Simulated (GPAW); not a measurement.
# Near-edge structure at the Br K edge of Br on a Cl site in AgCl, part 2 of 3

What would an atomic-resolution core-loss or X-ray measurement see at and around this defect? System: Br on a Cl site in AgCl.

GPAW 26.7.0; X-ray absorption from dipole matrix elements to empty bands, plane-wave PAW PBE.

So far. Step 3 (Ground state of the crystal): The mesh shows a gap of 0.40 eV. The excited electron is kept all the same, which keeps the cell neutral.

## Step 5: Spectrum with XCH, Br atom 9

The holes are 7.1 Å apart. In GPAW the data set carries the hole's charge, so charge=0 means a charged cell and charge=-1 a neutral one. The excited electron is kept in the cell, where it fills the lowest empty states and screens the hole. After the field has converged, empty bands are computed with the density fixed and the dipole matrix elements are summed.

The absorber has 4 Ag at 2.78 to 2.80 Å, 1 Ag at 2.95 Å and 2 Ag at 3.25 to 3.26 Å (7-fold; the defect atom itself).

File xas.py:

```python
import numpy as np
from ase import Atoms
from ase.parallel import parprint, paropen
from gpaw import GPAW, PW, FermiDirac, Mixer, MixerDif, setup_paths
from gpaw.test import gen
setup_paths.insert(0, '.')
gen('Br', name='fch1s', xcname='PBE', corehole=(1, 0, 1), write_xml=True)
from gpaw.mpi import world
world.barrier()

atoms = Atoms('Ag8BrCl7',
    cell=[[1.8709097, -5.55659524, 3.92403735],
     [1.8709097, 5.55659524, 3.92403735],
     [-7.48363881, 0, 0]],
    scaled_positions=[[0.2324702, 0.024736, 0.8081281],
     [0.7269686, 0.5162412, 0.0665359],
     [0.230744, 0.0279807, 0.3204754],
     [0.7232573, 0.5197363, 0.5543382],
     [0.278937, 0.4730472, 0.9380924],
     [0.771351, 0.9754059, 0.1862439],
     [0.270229, 0.4803794, 0.4379912],
     [0.7736313, 0.978505, 0.6883638],
     [0.0129065, 0.7381559, 0.936078],
     [0.5114945, 0.2415554, 0.1891145],
     [0.0130714, 0.7386446, 0.4376668],
     [0.5089404, 0.2390678, 0.6871062],
     [0.4896435, 0.759945, 0.8111178],
     [0.9906256, 0.2603435, 0.0641332],
     [0.4938069, 0.7611234, 0.314701],
     [0.9890851, 0.2561296, 0.5604406]],
    pbc=True)
atoms.calc = calc = GPAW(legacy_gpaw=True, mode=PW(400, force_complex_dtype=True), xc='PBE', setups={8: 'fch1s'},
    kpts={'size': (2, 2, 2), 'gamma': True}, occupations=FermiDirac(0.04),
    charge=-1, mixer=Mixer(0.1, 5, 50), maxiter=150,
    convergence={'density': 0.0001, 'eigenstates': 1e-6}, txt='scf.txt')
energy = atoms.get_potential_energy() + calc.get_reference_energy()
ef = calc.get_fermi_level()
out = dict(energy=energy, fermi=ef, forces=atoms.get_forces().tolist())
parprint(f'all-electron energy {energy:.4f} eV, Fermi level {ef:.4f} eV')
ev = np.array([[calc.get_eigenvalues(k, s) for k in range(len(calc.get_ibz_k_points()))] for s in range(calc.get_number_of_spins())])
out['homo'], out['lumo'], out['counts'] = ev[ev < ef].max(), ev[ev > ef].min(), sorted(set((ev < ef).sum((0, 2)).tolist()))
out['filled'] = (ev[:, 0] < ef).sum(1).tolist()

from ase.units import Ha
from gpaw.xas import dipole_matrix_elements
nb = int(calc.get_number_of_electrons() / 2) + 153
top, nb = nb, nb + 8 + nb // 12
nscf = calc.fixed_density(kpts={'size': (3, 3, 3), 'gamma': True}, nbands=nb,
    convergence={'bands': top, 'eigenstates': 5e-3}, maxiter=60, txt='nscf.txt')
cell = atoms.cell.array
ops = [cell.T @ U.T @ np.linalg.inv(cell.T) for U in nscf.wfs.kd.symmetry.op_scc]
filled = [96]  # bands filled in the ground state, by spin
E = np.arange(-6, 28, 0.1)
fwhm = np.interp(E, [4, 25], [2.52, 3.5])
Y, X, zero, highest = 0, 0, 1e9, 1e9
for spin in range(nscf.get_number_of_spins()):
    wfs = nscf.wfs
    mine = wfs.bd.get_slice()  # this rank's bands
    A = dipole_matrix_elements(wfs.setups[8])
    eps = np.zeros((wfs.kd.nibzkpts, nb))
    d = np.zeros((3, A.shape[1], wfs.kd.nibzkpts, nb), complex)
    for kpt in wfs.kpt_u:
        if kpt.s == spin and 8 in kpt.P_ani:
            eps[kpt.k, mine] = kpt.eps_n * Ha
            d[:, :, kpt.k, mine] = (kpt.weight * wfs.nspins / 2) ** 0.5 * np.inner(A, kpt.P_ani[8])
    world.sum(eps)
    world.sum(d)
    T = np.einsum('amkn,bmkn->abkn', d, d.conj()).real
    T = sum(np.einsum('ai,ijkn,bj->abkn', R, T, R) for R in ops) / len(ops)
    empty = np.ones_like(eps, bool) & (np.arange(nb) >= filled[spin])
    zero, highest = min(zero, eps[empty].min()), min(highest, eps[:, top - 1].min())
    lines = [(eps, T, empty)] if spin == 0 else lines + [(eps, T, empty)]
for eps, T, empty in lines:
    f = np.einsum('aakn->akn', T).reshape(3, -1)
    x = eps.ravel() - zero
    w = np.interp(x, E, fwhm) / 2.35482
    g = np.exp(-0.5 * ((E[:, None] - x) / w) ** 2) / (w * (2 * np.pi) ** 0.5)
    Y = Y + (f * empty.ravel()) @ g.T
    X = X + (f * ~empty.ravel()) @ g.T
out.update(E=E.round(2).tolist(), xas=Y.tolist(), xes=X.tolist(), zero=zero, valid=highest - zero, nk=len(eps), nb=nb)
for i in range(0, len(E), 10):
    parprint(f'{E[i]:7.2f}', *(f'{v:10.3e}' for v in Y[:, i]))
import json
with paropen('out.json', 'w') as f:
    json.dump(out, f)
```

The run is started by

```sh
$ OMP_NUM_THREADS=1 mpirun -n 4 gpaw python xas.py
```

Numbers of over 12 decimals in the logs are rounded to 6 here.

Output:

```text
Input parameters:
  charge: -1
  convergence: {density: 0.0001,
                eigenstates: 1e-06}
  kpts: {gamma: True,
         size: (2, 2, 2)}
  maxiter: 150
  mixer: {backend: pulay,
          beta: 0.1,
          method: separate,
          nmaxold: 5,
          weight: 50}
  mode: {ecut: 400.0,
         force_complex_dtype: True,
         name: pw}
  occupations: {fixmagmom: False,
                name: fermi-dirac,
                width: 0.04}
  setups: {8: fch1s}
  xc: PBE

Initialize ...

[... PAW data sets ...]

Reference energy: -1302047.262389  # eV

Spin-paired calculation

[... convergence settings ...]
Symmetries present (total): 1
  [... symmetry matrices ...]

8 k-points: 2 x 2 x 2 Monkhorst-Pack grid + [1/4,1/4,1/4]
8 k-points in the irreducible part of the Brillouin zone
       k-points in crystal coordinates                weights
   0:     0.00000000    0.00000000    0.00000000          1/8
   1:     0.00000000    0.00000000    0.50000000          1/8
   2:     0.00000000    0.50000000    0.00000000          1/8
   3:     0.00000000    0.50000000    0.50000000          1/8
   4:     0.50000000    0.00000000    0.00000000          1/8
   5:     0.50000000    0.00000000    0.50000000          1/8
   6:     0.50000000    0.50000000    0.00000000          1/8
   7:     0.50000000    0.50000000    0.50000000          1/8

Wave functions: Plane wave expansion
  Cutoff energy: 400.000 eV
  Number of coefficients (min, max): 5892, 5938
  Pulay-stress correction: 0.000000 eV/Ang^3 (de/decut=0.000000)
  Using FFTW library
  Wavefunction extrapolation:
    Improved wavefunction reuse through dual PAW basis

Occupation numbers: Fermi-Dirac:
  width: 0.0400  # eV

Eigensolver
   Davidson(niter=2)

Densities:
  Coarse grid: 35*35*35 grid
  Fine grid: 70*70*70 grid
  Total Charge: 0.000000

Density mixing:
  Method: separate
  Backend: pulay
  Linear mixing parameter: 0.1
  old densities: 5
  Width of damping distribution: 1.1
  Damping of long wavelength oscillations: 50

[... Hamiltonian set-up ...]
Number of atoms: 16
Number of atomic orbitals: 128
Number of bands in calculation: 120
Number of valence electrons: 193
Bands to converge: occupied

... initialized

Initializing position-dependent things.

Density initialized from atomic densities
Creating initial wave functions:
  120 bands from LCAO basis set

                   Ag       Ag

               Cl       Cl
            Br       Cl
                  Ag       Ag
          Ag       Ag
                Cl       Cl
             Cl       Cl

         Ag       Ag

Atomic positions and initial magnetic moments

Positions:
   0 Ag    -5.566529   -1.154295    1.009287    ( 0.0000,  0.0000,  0.0000)
   1 Ag     1.828003   -1.170927    4.878402    ( 0.0000,  0.0000,  0.0000)
   2 Ag    -1.914272   -1.126674    1.015245    ( 0.0000,  0.0000,  0.0000)
   3 Ag    -1.822938   -1.130884    4.877553    ( 0.0000,  0.0000,  0.0000)
   4 Ag    -5.613450    1.078592    2.950814    ( 0.0000,  0.0000,  0.0000)
   5 Ag     1.874242    1.133850    6.854339    ( 0.0000,  0.0000,  0.0000)
   6 Ag    -1.873447    1.167721    2.945415    ( 0.0000,  0.0000,  0.0000)
[...]
13 Cl     1.860501   -4.057882    4.908849    ( 0.0000,  0.0000,  0.0000)
  14 Cl    -0.007247    1.485370    4.924393    ( 0.0000,  0.0000,  0.0000)
  15 Cl    -1.864451   -4.072737    4.886269    ( 0.0000,  0.0000,  0.0000)

Unit cell:
           periodic     x           y           z      points  spacing
  1. axis:    yes    1.870910   -5.556595    3.924037    35     0.1832
  2. axis:    yes    1.870910    5.556595    3.924037    35     0.1832
  3. axis:    yes   -7.483639    0.000000    0.000000    35     0.1930

  Lengths:   7.055078   7.055078   7.483639
  Angles:  105.378021 105.378021 103.924001

Effective grid spacing dv^(1/3) = 0.1967

iter:   1   -54.561974
iter:   2   -53.168463   -1.71  -1.51
iter:   3   -51.525339   -1.62  -1.60
iter:   4   -51.528565   -3.30  -1.86
iter:   5   -51.659199   -2.57  -1.87
iter:   6   -51.438071   -2.58  -2.04
iter:   7   -51.426069   -3.23  -2.55
iter:   8   -51.427576c  -4.08  -2.97
iter:   9   -51.424278c  -4.26  -3.01
iter:  10   -51.424196c  -6.00  -3.46
iter:  11   -51.424221c  -5.95  -3.56
iter:  12   -51.424240c  -6.13c -3.70
iter:  13   -51.424214c  -6.44c -3.81
iter:  14   -51.424223c  -7.52c -4.01c

Converged after 14 iterations.

Dipole moment: (-1.459642, 0.077753, -0.894700) |e|*Ang

Energy contributions relative to reference atoms: (reference = -1302047.262389)

Kinetic:       +111.781548
Potential:     -108.600976
External:        +0.000000
XC:             -55.235114
Entropy (-ST):   -0.019745
Local:           +0.640191
SIC:             +0.000000
--------------------------
Free energy:    -51.434095
Extrapolated:   -51.424223

Showing only first 2 kpts
 Kpt  Band  Eigenvalues  Occupancy
  0    94      4.28894    2.00000
  0    95      4.62454    2.00000
  0    96      5.00784    2.00000
  0    97      7.64139    0.00000

  1    94      3.93791    2.00000
  1    95      4.07217    2.00000
  1    96      7.10729    0.00151
[...]
Fermi level: 6.81980

No gap
No difference between direct/indirect transitions

Forces in eV/Ang:
  0 Ag    0.41482    0.15239    0.36849
  1 Ag   -0.40118    0.14825   -0.32763
  2 Ag   -0.39275    0.14733    0.35045
  3 Ag    0.40414    0.15194   -0.37613
  4 Ag   -0.00338   -0.48908   -0.00848
  5 Ag   -0.13191    0.06437   -0.00451
  6 Ag    0.00215   -0.01768   -0.00246
[...]
13 Cl    0.08725    0.00404    0.03879
 14 Cl    0.07669    0.11667   -0.13868
 15 Cl   -0.08035    0.11754    0.14213
Scalar-relativistic atomic PBE calculation for Br (Bromine, Z=35)
Core hole in 1s state (1s occupation: 1.0)
600 radial gridpoints.
|------------------------------------------------|
|------------------------------------------------|
[... the atom generator's iteration count ...]

Energy contributions:
-------------------------
Kinetic:    +2146.133069
XC:           -81.240273
Potential:  -4173.569132
-------------------------
Total:      -2108.676336

state      eigenvalue         ekin         rmax
-----------------------------------------------
1s^1.0 :  -505.030506   633.827042        0.028
2s^2.0 :   -67.688277   127.898969        0.156
2p^6.0 :   -60.887224   125.678117        0.124
3s^2.0 :    -9.946499    31.095778        0.472
3p^6.0 :    -7.598911    28.722583        0.464
3d^10.0:    -3.456747    23.929119        0.411
4s^2.0 :    -1.228666     5.087703        1.343
4p^5.0 :    -0.719928     3.689148        1.520
-----------------------------------------------
(units: Bohr and Hartree)

Generating PAW setup
Kinetic energy of the core from tauc = 2143.050919599077
Cutoffs:
rc(s)=2.100
rc(p)=2.100
rc(d)=2.100
rc(vbar)=1.890
rc(comp)=2.100
rc(nct)=2.100

Kinetic energy of the core states: 2117.511921
Charge: 1.0
Core electrons: 27.0
Valence electrons: 7.0
Pseudo-core charge: 0.189165
Shape function alpha=2.268
Pseudo-electron charge 7.724433
state    eigenvalue         norm
--------------------------------
4s(2) :    -1.228666     1.298287
*s    :    -0.228666
4p(5) :    -0.719928     0.987739
*p    :     0.280072
*d    :     0.000000
--------------------------------

Diagonalizing with gridspacing h=0.050

state   all-electron     PAW
-------------------------------
4s:      -1.228666    -1.229545
4p:      -0.719928    -0.720459
*d:                   -0.136711
*f:                   -0.017087
-------------------------------
all-electron energy -1302098.6866 eV, Fermi level 6.8198 eV
[...]
25.00  6.996e-08  7.122e-08  6.908e-08
  26.00  7.366e-08  6.784e-08  7.964e-08
  27.00  7.940e-08  6.484e-08  9.412e-08
```

The job ended after 2.8 min (4 MPI ranks of Arm Neoverse V2, shared host; peak memory 0.55 GiB).

The Br K spectrum, Br atom 9, excited-electron core hole (neutral cell) (energy from the bottom of the conduction band, which holds the excited electron; intensity scaled to a mean of 1 over the first 20 eV):

```tsv
E (eV)	isotropic	ε ∥ x	ε ∥ y	ε ∥ z
-2.0	0.00	0.00	0.00	0.00
-1.4	0.01	0.01	0.01	0.00
-0.8	0.02	0.02	0.02	0.01
-0.2	0.06	0.08	0.07	0.04
0.4	0.17	0.23	0.16	0.11
1.0	0.35	0.51	0.30	0.25
1.6	0.61	0.90	0.46	0.47
2.2	0.86	1.22	0.60	0.75
2.8	1.00	1.30	0.68	1.01
3.4	1.01	1.14	0.69	1.18
4.0	0.95	0.90	0.69	1.25
4.6	0.93	0.78	0.75	1.25
5.2	1.00	0.82	0.91	1.27
5.8	1.18	1.01	1.16	1.36
6.4	1.43	1.32	1.41	1.57
7.0	1.70	1.66	1.61	1.83
7.6	1.88	1.94	1.68	2.03
8.2	1.88	2.03	1.59	2.03
8.8	1.66	1.85	1.37	1.76
9.4	1.28	1.46	1.07	1.32
10.0	0.91	1.04	0.80	0.88
10.6	0.65	0.73	0.62	0.59
11.2	0.53	0.59	0.54	0.45
11.8	0.51	0.56	0.54	0.43
12.4	0.55	0.58	0.59	0.47
13.0	0.59	0.59	0.65	0.53
13.6	0.62	0.58	0.70	0.60
14.2	0.65	0.57	0.72	0.66
14.8	0.69	0.58	0.74	0.74
15.4	0.76	0.65	0.80	0.83
16.0	0.87	0.76	0.91	0.95
16.6	1.03	0.92	1.09	1.07
17.2	1.20	1.11	1.31	1.17
17.8	1.34	1.29	1.49	1.23
18.4	1.42	1.42	1.59	1.25
19.0	1.43	1.47	1.60	1.23
19.6	1.39	1.44	1.55	1.19
20.2	1.34	1.37	1.49	1.17
20.8	1.29	1.28	1.44	1.15
21.4	1.25	1.20	1.42	1.13
22.0	1.21	1.13	1.41	1.10
22.6	1.17	1.08	1.38	1.07
23.2	1.15	1.07	1.33	1.05
23.8	1.13	1.08	1.27	1.05
24.4	1.13	1.11	1.21	1.07
25.0	1.15	1.15	1.17	1.13
25.6	1.18	1.18	1.13	1.23
26.2	1.22	1.22	1.10	1.35
26.8	1.28	1.28	1.07	1.49
27.4	1.34	1.35	1.05	1.63
```

Main maxima below 27 eV (height): 3.2 eV (1.01), 8.0 eV (1.91) and 18.8 eV (1.43). A K edge sees empty p states on the absorber.

The energy difference (zero at 13513 eV) isn't read as a photon energy: for so heavy an absorber the terms left out (the hole's spin, the functional's error) amount to tens of eV or more.

## Step 6: Cell without a hole, the energy reference

The absorbing element, whose data set is made anew, changes for the next run, so it gets a reference energy of its own.

File scf.py:

```python
import numpy as np
from ase import Atoms
from ase.parallel import parprint, paropen
from gpaw import GPAW, PW, FermiDirac, Mixer, MixerDif, setup_paths
from gpaw.test import gen
setup_paths.insert(0, '.')
gen('Cl', name='nch1s', xcname='PBE', corehole=(1, 0, 0), write_xml=True)
from gpaw.mpi import world
world.barrier()

atoms = Atoms('Ag8BrCl7',
    cell=[[1.8709097, -5.55659524, 3.92403735],
     [1.8709097, 5.55659524, 3.92403735],
     [-7.48363881, 0, 0]],
    scaled_positions=[[0.2324702, 0.024736, 0.8081281],
     [0.7269686, 0.5162412, 0.0665359],
     [0.230744, 0.0279807, 0.3204754],
     [0.7232573, 0.5197363, 0.5543382],
     [0.278937, 0.4730472, 0.9380924],
     [0.771351, 0.9754059, 0.1862439],
     [0.270229, 0.4803794, 0.4379912],
     [0.7736313, 0.978505, 0.6883638],
     [0.0129065, 0.7381559, 0.936078],
     [0.5114945, 0.2415554, 0.1891145],
     [0.0130714, 0.7386446, 0.4376668],
     [0.5089404, 0.2390678, 0.6871062],
     [0.4896435, 0.759945, 0.8111178],
     [0.9906256, 0.2603435, 0.0641332],
     [0.4938069, 0.7611234, 0.314701],
     [0.9890851, 0.2561296, 0.5604406]],
    pbc=True)
atoms.calc = calc = GPAW(legacy_gpaw=True, mode=PW(400, force_complex_dtype=True), xc='PBE', setups={15: 'nch1s'},
    kpts={'size': (2, 2, 2), 'gamma': True}, occupations=FermiDirac(0.02),
    charge=0, mixer=Mixer(0.1, 5, 50), maxiter=150,
    convergence={'density': 0.0001, 'eigenstates': 1e-6}, txt='scf.txt')
energy = atoms.get_potential_energy() + calc.get_reference_energy()
ef = calc.get_fermi_level()
out = dict(energy=energy, fermi=ef, forces=atoms.get_forces().tolist())
parprint(f'all-electron energy {energy:.4f} eV, Fermi level {ef:.4f} eV')
ev = np.array([[calc.get_eigenvalues(k, s) for k in range(len(calc.get_ibz_k_points()))] for s in range(calc.get_number_of_spins())])
out['homo'], out['lumo'], out['counts'] = ev[ev < ef].max(), ev[ev > ef].min(), sorted(set((ev < ef).sum((0, 2)).tolist()))
out['filled'] = (ev[:, 0] < ef).sum(1).tolist()
import json
with paropen('out.json', 'w') as f:
    json.dump(out, f)
```

The run is started by

```sh
$ OMP_NUM_THREADS=1 mpirun -n 4 gpaw python scf.py
```

Output:

```text
Input parameters:
  convergence: {density: 0.0001,
                eigenstates: 1e-06}
  kpts: {gamma: True,
         size: (2, 2, 2)}
  maxiter: 150
  mixer: {backend: pulay,
          beta: 0.1,
          method: separate,
          nmaxold: 5,
          weight: 50}
  mode: {ecut: 400.0,
         force_complex_dtype: True,
         name: pw}
  occupations: {fixmagmom: False,
                name: fermi-dirac,
[...]
3s(2) :    -0.760286     1.142313
*s    :     0.239714
3p(5) :    -0.315843     1.009618
*p    :     0.684157
*d    :     0.000000
--------------------------------

Diagonalizing with gridspacing h=0.050

state   all-electron     PAW
-------------------------------
3s:      -0.760286    -0.760986
3p:      -0.315843    -0.316518
*d:                    0.045488
*f:                    0.075580
-------------------------------
all-electron energy -1315611.8261 eV, Fermi level 4.9011 eV
[key lines of the parts left out:]
Converged after 14 iterations.
Dipole moment: (-0.550018, -0.554427, -0.883691) |e|*Ang
Free energy:    -42.321420
Fermi level: 4.90106
```

The job ended after 49 s (4 MPI ranks; peak memory 0.34 GiB; 3.3 min of CPU time).

Reference energy: -1315611.826 eV with the cores included.

## Step 7: Spectrum with XCH, Cl atom 16

The holes are 7.1 Å apart. The excited electron is kept in the cell, where it fills the lowest empty states and screens the hole. After the field has converged, empty bands are computed with the density fixed and the dipole matrix elements are summed.

The absorber has 4 Ag at 2.72 to 2.77 Å, 1 Ag at 2.94 Å and 2 Ag at 3.18 to 3.21 Å (7-fold; 3.7 Å from the defect atom).

xas.py, as its differences from that of step 5:

```diff
@@ -6,3 +6,3 @@
 setup_paths.insert(0, '.')
-gen('Br', name='fch1s', xcname='PBE', corehole=(1, 0, 1), write_xml=True)
+gen('Cl', name='fch1s', xcname='PBE', corehole=(1, 0, 1), write_xml=True)
 from gpaw.mpi import world
@@ -31,3 +31,3 @@
     pbc=True)
-atoms.calc = calc = GPAW(legacy_gpaw=True, mode=PW(400, force_complex_dtype=True), xc='PBE', setups={8: 'fch1s'},
+atoms.calc = calc = GPAW(legacy_gpaw=True, mode=PW(400, force_complex_dtype=True), xc='PBE', setups={15: 'fch1s'},
     kpts={'size': (2, 2, 2), 'gamma': True}, occupations=FermiDirac(0.04),
@@ -53,3 +53,3 @@
 E = np.arange(-6, 28, 0.1)
-fwhm = np.interp(E, [4, 25], [2.52, 3.5])
+fwhm = np.interp(E, [4, 25], [0.9, 3.5])
 Y, X, zero, highest = 0, 0, 1e9, 1e9
@@ -58,3 +58,3 @@
     mine = wfs.bd.get_slice()  # this rank's bands
-    A = dipole_matrix_elements(wfs.setups[8])
+    A = dipole_matrix_elements(wfs.setups[15])
     eps = np.zeros((wfs.kd.nibzkpts, nb))
@@ -62,5 +62,5 @@
     for kpt in wfs.kpt_u:
-        if kpt.s == spin and 8 in kpt.P_ani:
+        if kpt.s == spin and 15 in kpt.P_ani:
             eps[kpt.k, mine] = kpt.eps_n * Ha
-            d[:, :, kpt.k, mine] = (kpt.weight * wfs.nspins / 2) ** 0.5 * np.inner(A, kpt.P_ani[8])
+            d[:, :, kpt.k, mine] = (kpt.weight * wfs.nspins / 2) ** 0.5 * np.inner(A, kpt.P_ani[15])
     world.sum(eps)
```

The run is started by

```sh
$ OMP_NUM_THREADS=1 mpirun -n 4 gpaw python xas.py
```

Output:

```text
Input parameters:
  charge: -1
  convergence: {density: 0.0001,
                eigenstates: 1e-06}
  kpts: {gamma: True,
         size: (2, 2, 2)}
  maxiter: 150
  mixer: {backend: pulay,
          beta: 0.1,
          method: separate,
          nmaxold: 5,
          weight: 50}
  mode: {ecut: 400.0,
         force_complex_dtype: True,
         name: pw}
  occupations: {fixmagmom: False,
[...]
*p    :     0.182205
*d    :     0.000000
--------------------------------

Diagonalizing with gridspacing h=0.050

state   all-electron     PAW
-------------------------------
3s:      -1.307025    -1.307931
3p:      -0.817795    -0.818895
*d:                   -0.148805
*f:                   -0.015230
-------------------------------
all-electron energy -1312776.5123 eV, Fermi level 6.7960 eV
[...]
26.00  1.798e-06  1.502e-06  2.187e-06
  27.00  2.040e-06  1.519e-06  2.476e-06
[key lines of the parts left out:]
Converged after 15 iterations.
Dipole moment: (-0.473253, -1.360463, -0.722839) |e|*Ang
Free energy:    -52.847585
Fermi level: 6.79599
```

Wall time 2.9 min (4 MPI ranks); peak memory 0.56 GiB.

The Cl K spectrum, Cl atom 16, excited-electron core hole (neutral cell) (energy from the bottom of the conduction band, which holds the excited electron; intensity scaled to a mean of 1 over the first 20 eV):

```tsv
E (eV)	isotropic	ε ∥ x	ε ∥ y	ε ∥ z
-2.0	0.00	0.00	0.00	0.00
-1.0	0.00	0.00	0.00	0.00
0.0	0.00	0.00	0.00	0.00
1.0	0.17	0.22	0.19	0.10
2.0	0.94	1.63	0.67	0.53
3.0	1.24	1.48	0.67	1.57
4.0	0.73	0.38	0.53	1.29
5.0	0.80	0.59	0.70	1.11
6.0	1.48	1.24	1.63	1.57
7.0	1.89	1.99	1.73	1.96
8.0	2.07	2.31	1.61	2.30
9.0	1.06	1.27	0.88	1.03
10.0	0.39	0.42	0.46	0.30
11.0	0.38	0.40	0.42	0.32
12.0	0.52	0.57	0.55	0.43
13.0	0.67	0.65	0.75	0.61
14.0	0.73	0.63	0.81	0.74
15.0	0.79	0.69	0.81	0.88
16.0	1.03	0.94	1.04	1.10
17.0	1.36	1.29	1.51	1.27
18.0	1.52	1.50	1.80	1.27
19.0	1.45	1.43	1.73	1.19
20.0	1.35	1.27	1.59	1.18
21.0	1.30	1.21	1.49	1.20
22.0	1.25	1.21	1.39	1.16
23.0	1.20	1.21	1.25	1.13
24.0	1.17	1.21	1.12	1.18
25.0	1.20	1.21	1.06	1.32
26.0	1.29	1.27	1.06	1.55
27.0	1.42	1.44	1.08	1.75
```

Main maxima below 24 eV (height): 2.5 eV (1.60), 7.7 eV (2.16) and 18.1 eV (1.52). 

The total-energy difference is 2835.31 eV. One term is added: -17.92 eV, since the hole is spin-paired here and a spin-polarised one costs that much less in the free atom (computed apart). The photon energy is then 2817.39 eV. The functional leaves an error of a few eV in such absolute values.

(Part 2 of 3 ends here.)

[Banner, clock and machine lines of the logs are left out without a mark of their own.]

[Logs are printed without paths, hosts, clocks, repeated set-up lines and the standing remarks that a program may print on its own settings, such as how far it seeks lower states.]

[Hosts, paths, dates, database ids (printed as entryN), source tags and the programs' standing remarks are cut or masked in the printed files.]

[Lists of maxima count a maximum above −3 eV only where it reaches 4 % of the highest in the window and stands out from its surroundings by 2 % of it (1.5 % where it reaches 55 %); shoulders and weaker maxima are passed over, and of the rest the first, up to two pre-edge ones and the few strongest are named.]
